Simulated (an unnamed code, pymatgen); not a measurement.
# BiClO: is the PBEsol cell converged?

The experiment: a structure determination of BiClO (doi:10.1021/cg4014366, 2014; from the Crystallography Open Database) gives coordinates of symmetry P4/nmm and, in the standard setting, a = 3.8855 Å, c = 7.3489 Å, at 293 K. Of 2 other database entries left by a screen for date, conditions and known doubts (one for each paper, copies merged, outliers from papers on other subjects dropped), 2 agree within 0.3 % on the edges; their volumes differ by +0.1 to +0.6 %. The calculations give a static lattice, without the thermal and zero-point expansion that the measured cell holds, so a cell somewhat smaller than measured can be the better one. Before PBEsol is judged against this, how far do numerical settings move its result?

Calculated with the unnamed code; plane-wave DFT, scalar-relativistic, without spin-orbit coupling; levels PBEsol, program as each step says.

## Step 1: The starting structure

It takes space group P4/nmm (No. 129, tetragonal). Conventional cell: a = 3.886 Å, b = 3.886 Å, c = 7.349 Å, α = 90.00°, β = 90.00°, γ = 90.00°. Nearest to Bi lie 4 O at 2.31 Å and 4 Cl at 3.06 Å. Nearest to Cl lie 4 Bi at 3.06 Å. Nearest to O lie 4 Bi at 2.31 Å. Farther neighbours and most contacts between anions are not listed.

## Step 2: PBEsol, the base run

The work starts with PBEsol at the base settings of this series. The cutoff is 420 eV.

Contents of input.yaml:

```yaml
crystal:
  lattice:
    - [3.88551, 0.0, 0.0]
    - [0.0, 3.88551, 0.0]
    - [0.0, 0.0, 7.3489]
  atoms:
    - { symbol: Bi, position: [0.5, 0.0, 0.32904] }
    - { symbol: Bi, position: [0.0, 0.5, 0.67096] }
    - { symbol: Cl, position: [0.0, 0.5, 0.1472] }
    - { symbol: Cl, position: [0.5, 0.0, 0.8528] }
    - { symbol: O, position: [0.0, 0.0, 0.5] }
    - { symbol: O, position: [0.5, 0.5, 0.5] }
kpoints:
  mp_grid: { grid: [7, 7, 4] }
scf:
  occupations: { method: fermi_dirac, width: 0.05 }
hamiltonian:
  xc: pbesol
  pseudopotentials: { kind: paw, paw: { folder: soft_1 }, xc_functional: pbe }
relax:
  f_tol: 0.01
  max_steps: 60
  cell: { stress_tol: 0.02 }
output:
  forces: true
  stress: true
  write_density: true
  write_potential: true
  elf: true
  volumetric_format: npy
```

Run with:

```console
> dft run input.yaml --threads 4 --pin off --max-ram 10240MiB --backend cpu --events-out ev --progress --plain --runs-dir out
```

Numbers of over 12 decimals in the logs are rounded to 6 here.

What it wrote:

```text
Engine: dft, aarch64-unknown-linux-gnu
Pseudopotentials: kind: paw
Pseudopotential: Bi, paw, valence charge 15, recommended cutoff 420 eV (normal), soft_1/Bi.paw
Pseudopotential: Cl, paw, valence charge 7, recommended cutoff 420 eV (normal), soft_1/Cl.paw
Pseudopotential: O, paw, valence charge 6, recommended cutoff 420 eV (normal), soft_1/O.paw
Functional definition: PBEsol
  exchange = pbesol_x
  correlation = pbesol_c
Crystal: 6 atoms, lattice volume = 110.948 Å³
Basis set: ecut = 420 eV, 2177 PW (Γ), exchange–correlation on 54×54×100 points (8 copies of the dense FFT grid, shifted against one another)
Bands: 34, of which v1, the nominal top of the filled ones, is band 28 counted from 1 (27 counted from 0)
Symmetry: 16 space group operations
Space group: P4/nmm (ITA 129), of the structure as read, at distance tolerance 4.8e-5 Å
k-points: 30 of 196
Non-local potential: Bi, projectors of the file, l = 0: 2, l = 1: 2, l = 2: 2, l = 3: 1
Non-local potential: Cl, projectors of the file, l = 0: 2, l = 1: 2, l = 2: 1
Non-local potential: O, projectors of the file, l = 0: 2, l = 1: 2, l = 2: 1
PAW form: soft (Blöchl's): semilocal exchange-correlation on the pseudo side does not see the compensation charge
PAW frozen core: Bi, regenerated for the run's functional, and the local potential with it (the file was generated under x = pbe(κ = 0.804, μ = 0.219515), c = pbe(β = 0.066725))
PAW frozen core: Cl, regenerated for the run's functional, and the local potential with it (the file was generated under x = pbe(κ = 0.804, μ = 0.219515), c = pbe(β = 0.066725))
PAW frozen core: O, regenerated for the run's functional, and the local potential with it (the file was generated under x = pbe(κ = 0.804, μ = 0.219515), c = pbe(β = 0.066725))
PAW one-centre angular grid: Bi, 590 points (default); XC on 64 Gauss nodes
PAW one-centre angular grid: Cl, 110 points (default); XC on 64 Gauss nodes
PAW one-centre angular grid: O, 110 points (default); XC on 64 Gauss nodes
Initial density: superposition of atomic densities (chi_scale 0.1, normalization cell, long waves kept (reshape's long-wave potential 0.06 eV rms))
Initial wavefunctions: pseudopotential atomic-orbital guess
Functional: x = pbesol(κ = 0.804, μ = 0.123457), c = pbesol(β = 0.046)
SCF iter   1: F=—  HF=-27735.262115 eV  |F-HF|=—  |Δ(HF+E_count)|=         —  Δρ=3.68e-2  dr2=1.45e0  ethr=3.10e-3  ⟨swp⟩=7.1  Hψ=4715  notcnv=0
preconditioner: auto → Resta (q_TF=auto, 2.434 Å⁻¹)  ε∞=3.4  [insulator: Δε(μ)=2.335 eV  Ē_g=16.923 eV  σ=0.050 eV  W_gap=1.00  n_scr=28 (ndim 8)  ℏωp=26.4 eV  f_vac=0.004  D(μ)=0.00/eV (n_scr^D=0)  ε∞_Penn≈3.4]
SCF iter   2: F=—  HF=-27735.017579 eV  |F-HF|=—  |Δ(HF+E_count)|=   2.45e-1  Δρ=1.92e-2  dr2=4.05e-1  ethr=2.59e-3  ⟨swp⟩=3.0  Hψ=1994  notcnv=0  defer=54
SCF iter   3: F=—  HF=-27734.991969 eV  |F-HF|=—  |Δ(HF+E_count)|=   2.56e-2  Δρ=3.42e-3  dr2=1.30e-2  ethr=7.22e-4  ⟨swp⟩=3.9  Hψ=1986  notcnv=0  defer=54
SCF iter   4: F=—  HF=-27734.992181 eV  |F-HF|=—  |Δ(HF+E_count)|=   2.12e-4  Δρ=4.57e-4  dr2=1.93e-4  ethr=2.32e-5  ⟨swp⟩=2.0  Hψ=1724  notcnv=0  defer=54
SCF iter   5: F=—  HF=-27734.992303 eV  |F-HF|=—  |Δ(HF+E_count)|=   1.22e-4  Δρ=1.07e-4  dr2=1.21e-5  ethr=3.44e-7  ⟨swp⟩=2.1  Hψ=1424  notcnv=0  defer=54
SCF iter   6: F=—  HF=-27734.992259 eV  |F-HF|=—  |Δ(HF+E_count)|=   4.38e-5  Δρ=1.83e-5  dr2=3.58e-7  ethr=2.17e-8  ⟨swp⟩=2.0  Hψ=1346  notcnv=0  defer=54
SCF iter   7: F=-27734.992260 eV  HF=-27734.992260 eV  |F-HF|=1.85e-8  |Δ(HF+E_count)|=   3.32e-7  Δρ=5.65e-6  dr2=3.96e-8  ethr=1.79e-10  ⟨swp⟩=9.0  Hψ=6818  notcnv=0
SCF 1 converged in 7 iterations: F = -27734.992260 eV  dr2 = 3.96e-8
  greatest PAW one-centre occupation: 0.991 electrons in one spin orbital (limit 2), on the Bi atom at site 1 (counted from 0), in its partial waves of l = 2
relax step   1: F+E_penalty+E_count = -27734.99225960 eV  Δ(F+E_penalty+E_count) = +0.000e0 eV  max|allowed force component| = 9.034e-2 eV/Å  Δτ_max = 0.0000 Å  P = -0.215 GPa  Ω = 110.948 Å³  (7 SCF iters, dr2 threshold 1.00e-7 eV, accepted)
[...]
relax step   2: F+E_penalty+E_count = -27734.99257854 eV  Δ(F+E_penalty+E_count) = -3.189e-4 eV  max|allowed force component| = 1.483e-1 eV/Å  Δτ_max = 0.0207 Å  P = +0.176 GPa  Ω = 110.232 Å³  energy of the carried Pulay correction = +6.254e-4 eV  (6 SCF iters, dr2 threshold 5.10e-7 eV, rejected (line search))
[...]
relax step   3: F+E_penalty+E_count = -27734.99412896 eV  Δ(F+E_penalty+E_count) = -1.869e-3 eV  max|allowed force component| = 1.744e-2 eV/Å  Δτ_max = 0.0101 Å  P = -0.042 GPa  Ω = 110.686 Å³  energy of the carried Pulay correction = +2.280e-4 eV  (8 SCF iters, accepted)
[...]
relax step   4: F+E_penalty+E_count = -27734.99422869 eV  Δ(F+E_penalty+E_count) = -9.972e-5 eV  max|allowed force component| = 6.295e-3 eV/Å  Δτ_max = 0.0039 Å  P = +0.005 GPa  Ω = 110.686 Å³  energy of the carried Pulay correction = +2.284e-4 eV  (6 SCF iters, accepted)
[...]
relax step   5: F+E_penalty+E_count = -27734.99419977 eV  Δ(F+E_penalty+E_count) = +2.892e-5 eV  max|allowed force component| = 4.201e-3 eV/Å  Δτ_max = 0.0010 Å  P = -0.007 GPa  Ω = 110.762 Å³  energy of the carried Pulay correction = +1.621e-4 eV  (6 SCF iters, accepted)
[...]
relax step   6: F+E_penalty+E_count = -27734.99414171 eV  Δ(F+E_penalty+E_count) = +5.806e-5 eV  max|allowed force component| = 2.442e-4 eV/Å  Δτ_max = 0.0029 Å  P = +0.000 GPa  Ω = 110.858 Å³  energy of the carried Pulay correction = +7.789e-5 eV  (7 SCF iters, accepted)
[...]
relax step   7: F+E_penalty+E_count = -27734.99409392 eV  Δ(F+E_penalty+E_count) = +4.779e-5 eV  max|allowed force component| = 1.769e-4 eV/Å  Δτ_max = 0.0000 Å  P = -0.001 GPa  Ω = 110.858 Å³  stress off target by 8.70e-3 GPa  SCF on the basis re-selected at this cell (its energy is not comparable with the rows above)  (10 SCF iters)
basis re-selected at this cell: Δ(F+E_penalty+E_count) = +4.779e-5 eV, ΔP = -0.001 GPa vs the last step (what re-selecting the basis moved, of the pressure what is left beyond the Pulay correction that the steps carried, after the strain that the cell walked since its last selection, with what the two solves' SCF thresholds leave and, on support functions, any second-order correction that the steps lacked; it is no m [...]
SCF converged after 10 iterations
Free energy (F): -27734.994094 eV
Harris-Foulkes:  -27734.994094 eV  (|F-HF|=1.46e-11)
Internal energy: -27734.994094 eV  (E = F + TS)
E sigma→0 (E₀):  -27734.994094 eV
Fermi energy:    9.164285 eV
--- Per-component energies (eV) ---
  E_band       = -199.416948
  E_kinetic    = 1144.045276
  E_local      = -4321.180807  (includes V_loc(G=0)·N_el)
  E_nonlocal   = 992.338981
  E_hartree    = 1668.985185
  E_xc         = -658.856245
  E_vxc        = -679.853723  (∫ρ·V_xc dr)
  E_paw        = -22608.822446  (= ΣΔE_a)
  E_vpaw       = -672.739168  (= ΣTr[D̂ρ^β])
  E_aug_tail   = 0.002122  (compensation charges beyond the density's cutoff)
  E_ewald      = -3951.913189
  E_core_change = 0.407029  (= ΣΔE_core)
  E_smearing   = -0.000000  (= −TS)
  E_closure    = 0.000000  (closes the sum)
  Σ components = -27734.994094   (vs F -27734.994094, Δ=0.00e0)
--- Forces (eV/Å), atoms counted from 1 ---
  atom   1  Bi     0.00000000     0.00000000    -0.00017692
  atom   2  Bi     0.00000000     0.00000000     0.00017692
  atom   3  Cl     0.00000000     0.00000000     0.00005848
  atom   4  Cl     0.00000000     0.00000000    -0.00005848
  atom   5  O      0.00000000     0.00000000     0.00000000
  atom   6  O      0.00000000     0.00000000    -0.00000000
  max |Σ_I F_I| component: 0.00e0 eV/Å
--- Stress (GPa, compression-positive) ---
       -0.005619       0.000000       0.000000
        0.000000      -0.005619       0.000000
        0.000000       0.000000       0.008705
  P = ⅓ Tr σ = -0.0008 GPa (-0.008 kbar)
--- Band table (eV; the first three rows and the last of 30) ---
  k-point 0: bands = [... 24 lower, 6.7372, 6.7372, 6.8600, 7.0329, 10.8854, 11.5679, 13.1642, 13.1642, ... 2 higher]
  k-point 1: bands = [... 24 lower, 6.8616, 6.8616, 7.1000, 7.2714, 10.6186, 11.1877, 13.1680, 13.1680, ... 2 higher]
  k-point 2: bands = [... 24 lower, 6.9837, 6.9837, 7.4251, 7.4419, 10.3660, 10.7822, 13.1725, 13.1725, ... 2 higher]
  k-point 29: bands = [... 24 lower, 6.5541, 6.6645, 7.0500, 7.1794, 11.9796, 12.4631, 13.7061, 14.0098, ... 2 higher]
--- Relaxed structure (6 steps of the walk, 5 accepted, 1 SCFs on fresh bases) ---
  F+E_penalty+E_count = -27734.99409392 eV   max|allowed force component| = 1.769e-4 eV/Å   (the final SCF, on the basis selected at the relaxed cell)
  cell:  # Å, volume = 110.8583 Å³
    - [3.879409, 0, 0.0]
    - [0, 3.879409, 0.0]
    - [0.0, 0.0, 7.366089]
  atoms:
    - { symbol: Bi, position: [0.500000, 0, 0.328773] }
    - { symbol: Bi, position: [0, 0.500000, 0.671227] }
    - { symbol: Cl, position: [0, 0.500000, 0.149618] }
    - { symbol: Cl, position: [0.500000, 0, 0.850382] }
    - { symbol: O, position: [0, 0, 0.500000] }
    - { symbol: O, position: [0.500000, 0.500000, 0.500000] }
```

It took 13 s on 4 threads of Arm Neoverse V1, shared host; peak memory 0.47 GiB.

The PAW files were generated with PBE; the program regenerates their frozen core and local potential for this functional.

Relaxation path:

```tsv
step	energy less that of the first step (eV)	largest force component (eV/Å)	pressure (GPa)	volume (Å³)
1	0.0000	0.0903	-0.22	110.95
2	-0.0003	0.1483	0.18	110.23
3	-0.0019	0.0174	-0.04	110.69
4	-0.0020	0.0063	0.00	110.69
5	-0.0019	0.0042	-0.01	110.76
6	-0.0019	0.0002	0.00	110.86
7*	-0.0018	0.0002	0.00	110.86
```

Relaxation steps marked * repeat the geometry before them on a plane-wave basis chosen anew for their cell, so energy and pressure can jump there. Relaxation step 2 was tried and not accepted.

Forces are held to the 16 operations that the run works with; a distortion that breaks them can't arise in this run.

```tsv
conventional cell, symmetrised	before	after	change
a (Å)	3.886	3.879	-0.2 %
b (Å)	3.886	3.879	-0.2 %
c (Å)	7.349	7.366	+0.2 %
volume (Å³/atom)	18.49	18.48	-0.1 %
```

The atoms that moved most (Å, as changes of fractional coordinates times the final cell):

```tsv
atom	dx	dy	dz	length
Cl4	0.000	0.000	-0.018	0.018
Cl3	0.000	0.000	0.018	0.018
```

Final coordinates:

```cif
data_structure
_symmetry_space_group_name_H-M 'P 1'
_symmetry_Int_Tables_number 1
_cell_length_a 3.8794
_cell_length_b 3.8794
_cell_length_c 7.3661
_cell_angle_alpha 90.000
_cell_angle_beta 90.000
_cell_angle_gamma 90.000
_cell_volume 110.86
loop_
_atom_site_label
_atom_site_type_symbol
_atom_site_fract_x
_atom_site_fract_y
_atom_site_fract_z
_atom_site_occupancy
Bi1 Bi 0.50000 0.00000 0.32877 1
Bi2 Bi 0.00000 0.50000 0.67123 1
Cl3 Cl 0.00000 0.50000 0.14962 1
Cl4 Cl 0.50000 0.00000 0.85038 1
O5 O 0.00000 0.00000 0.50000 1
O6 O 0.50000 0.50000 0.50000 1
```

Conventional cell: a = 3.8794 Å (-0.16 %), c = 7.3661 Å (+0.23 %); volume 18.476 Å³ an atom.

PBEsol: volume error -0.1 %.

## Step 3: PBEsol, k-mesh 4×4×2

This run takes the base input with another k-mesh, to see whether the cell has converged in Brillouin-zone sampling.

input.yaml, as its differences from that of step 2:

```diff
@@ -13,3 +13,3 @@
 kpoints:
-  mp_grid: { grid: [7, 7, 4] }
+  mp_grid: { grid: [4, 4, 2] }
 scf:
@@ -26,5 +26 @@
   stress: true
-  write_density: true
-  write_potential: true
-  elf: true
-  volumetric_format: npy
```

What it wrote:

```text
[...]
Crystal: 6 atoms, lattice volume = 110.948 Å³
Basis set: ecut = 420 eV, 2177 PW (Γ), exchange–correlation on 54×54×100 points (8 copies of the dense FFT grid, shifted against one another)
Bands: 34, of which v1, the nominal top of the filled ones, is band 28 counted from 1 (27 counted from 0)
Symmetry: 16 space group operations
[...]
k-points: 12 of 32
[...]
cell:  # Å, volume = 110.9442 Å³
    - [3.878062, 0, 0.0]
    - [0, 3.878062, 0.0]
    - [0.0, 0.0, 7.376919]
  atoms:
    - { symbol: Bi, position: [0.500000, 0, 0.328917] }
    - { symbol: Bi, position: [0, 0.500000, 0.671083] }
    - { symbol: Cl, position: [0, 0.500000, 0.149770] }
    - { symbol: Cl, position: [0.500000, 0, 0.850230] }
    - { symbol: O, position: [0, 0, 0.500000] }
    - { symbol: O, position: [0.500000, 0.500000, 0.500000] }
[key lines of the parts left out:]
SCF converged after 10 iterations
Free energy (F): -27734.988017 eV
Fermi energy:    9.108243 eV
P = ⅓ Tr σ = -0.0047 GPa (-0.047 kbar)
```

Wall time 4.9 s (4 threads); peak memory 0.42 GiB.

Conventional cell: a = 3.8781 Å (-0.19 %), c = 7.3769 Å (+0.38 %); volume 18.491 Å³ an atom.

PBEsol, k-mesh 4×4×2: volume error 0.0 %, against -0.1 % for PBEsol; the edges move by 0.15 % at most.

## Step 4: PBEsol, cutoff 600 eV

This run takes the base input with another plane-wave cutoff. Stress converges more slowly with the basis than energy does, so cells feel a low cutoff first.

input.yaml, as its differences from that of step 3:

```diff
@@ -13,3 +13,3 @@
 kpoints:
-  mp_grid: { grid: [4, 4, 2] }
+  mp_grid: { grid: [7, 7, 4] }
 scf:
@@ -26 +26,3 @@
   stress: true
+basis:
+  ecutwfc: 600
```

What it wrote:

```text
[...]
Crystal: 6 atoms, lattice volume = 110.948 Å³
Basis set: ecut = 600 eV, 3733 PW (Γ), exchange–correlation on 64×64×120 points (8 copies of the dense FFT grid, shifted against one another)
Bands: 34, of which v1, the nominal top of the filled ones, is band 28 counted from 1 (27 counted from 0)
Symmetry: 16 space group operations
[...]
k-points: 30 of 196
[...]
cell:  # Å, volume = 110.8725 Å³
    - [3.879096, 0, 0.0]
    - [0, 3.879096, 0.0]
    - [0.0, 0.0, 7.368223]
  atoms:
    - { symbol: Bi, position: [0.5, 0, 0.328806] }
    - { symbol: Bi, position: [0, 0.5, 0.671194] }
    - { symbol: Cl, position: [0, 0.5, 0.149670] }
    - { symbol: Cl, position: [0.5, 0, 0.850330] }
    - { symbol: O, position: [0, 0.0, 0.5] }
    - { symbol: O, position: [0.5, 0.5, 0.5] }
[key lines of the parts left out:]
SCF converged after 7 iterations
Free energy (F): -27735.002101 eV
Fermi energy:    9.162955 eV
P = ⅓ Tr σ = -0.0002 GPa (-0.002 kbar)
```

It took 18 s on 4 threads; peak memory 0.56 GiB; 69 s of CPU time.

Conventional cell: a = 3.8791 Å (-0.16 %), c = 7.3682 Å (+0.26 %); volume 18.479 Å³ an atom.

PBEsol, cutoff 600 eV: volume error -0.1 %, against -0.1 % for PBEsol; the edges move by 0.03 % at most.

## Step 5: PBEsol, k-mesh 9×9×5

This run takes the base input with another k-mesh, to see whether the cell has converged in Brillouin-zone sampling.

input.yaml, as its differences from that of step 4:

```diff
@@ -13,3 +13,3 @@
 kpoints:
-  mp_grid: { grid: [7, 7, 4] }
+  mp_grid: { grid: [9, 9, 5] }
 scf:
@@ -26,3 +26 @@
   stress: true
-basis:
-  ecutwfc: 600
```

What it wrote:

```text
[...]
Crystal: 6 atoms, lattice volume = 110.948 Å³
Basis set: ecut = 420 eV, 2177 PW (Γ), exchange–correlation on 54×54×100 points (8 copies of the dense FFT grid, shifted against one another)
Bands: 34, of which v1, the nominal top of the filled ones, is band 28 counted from 1 (27 counted from 0)
Symmetry: 16 space group operations
[...]
k-points: 45 of 405
[...]
cell:  # Å, volume = 110.8579 Å³
    - [3.879411, 0, 0.0]
    - [0, 3.879411, 0.0]
    - [0.0, 0.0, 7.366057]
  atoms:
    - { symbol: Bi, position: [0.500000, 0, 0.328772] }
    - { symbol: Bi, position: [0, 0.500000, 0.671228] }
    - { symbol: Cl, position: [0, 0.500000, 0.149617] }
    - { symbol: Cl, position: [0.500000, 0, 0.850383] }
    - { symbol: O, position: [0, 0, 0.5] }
    - { symbol: O, position: [0.500000, 0.500000, 0.5] }
[key lines of the parts left out:]
SCF converged after 10 iterations
Free energy (F): -27734.994135 eV
Fermi energy:    9.180327 eV
P = ⅓ Tr σ = -0.0008 GPa (-0.008 kbar)
```

The job ended after 17 s (4 threads; peak memory 0.49 GiB; 65 s of CPU time).

Conventional cell: a = 3.8794 Å (-0.16 %), c = 7.3661 Å (+0.23 %); volume 18.476 Å³ an atom.

PBEsol, k-mesh 9×9×5: volume error -0.1 %, against -0.1 % for PBEsol; the edges move by 0.00 % at most.

## Step 6: PBEsol, norm-conserving

Norm-conserving potentials replace PAW as a check on the core treatment; they need a much higher cutoff.

input.yaml, as its differences from that of step 5:

```diff
@@ -13,3 +13,3 @@
 kpoints:
-  mp_grid: { grid: [9, 9, 5] }
+  mp_grid: { grid: [7, 7, 4] }
 scf:
@@ -18,3 +18,3 @@
   xc: pbesol
-  pseudopotentials: { kind: paw, paw: { folder: soft_1 }, xc_functional: pbe }
+  pseudopotentials: { kind: nc }
 relax:
```

What it wrote:

```text
[...]
Crystal: 6 atoms, lattice volume = 110.948 Å³
Basis set: ecut = 1142.878222 eV, 9725 PW (Γ), exchange–correlation on 90×90×180 points (8 copies of the dense FFT grid, shifted against one another)
Bands: 34, of which v1, the nominal top of the filled ones, is band 28 counted from 1 (27 counted from 0)
Symmetry: 16 space group operations
[...]
k-points: 30 of 196
[...]
cell:  # Å, volume = 110.6896 Å³
    - [3.878592, 0, 0.0]
    - [0, 3.878592, 0.0]
    - [0.0, 0.0, 7.357982]
  atoms:
    - { symbol: Bi, position: [0.500000, 0.0, 0.328618] }
    - { symbol: Bi, position: [0, 0.500000, 0.671382] }
    - { symbol: Cl, position: [0, 0.500000, 0.149466] }
    - { symbol: Cl, position: [0.500000, 0.0, 0.850534] }
    - { symbol: O, position: [0, 0, 0.5] }
    - { symbol: O, position: [0.500000, 0.500000, 0.5] }
[key lines of the parts left out:]
SCF converged after 6 iterations
Free energy (F): -6236.113729 eV
Fermi energy:    9.278117 eV
P = ⅓ Tr σ = 0.0008 GPa (0.008 kbar)
```

The job ended after 48 s (4 threads; peak memory 0.93 GiB).

Conventional cell: a = 3.8786 Å (-0.18 %), c = 7.3580 Å (+0.12 %); volume 18.448 Å³ an atom.

PBEsol, norm-conserving: volume error -0.2 %, against -0.1 % for PBEsol; the edges move by 0.11 % at most.

[end of part 1 of 2]

[Logs are printed without paths, hosts, clocks, repeated set-up lines and the standing remarks that a program may print on its own settings, such as how far it seeks lower states.]

[Hosts, paths, dates, database ids (printed as entryN), source tags and the programs' standing remarks are cut or masked in the printed files.]

[Quantum ESPRESSO's closing line is left out.]
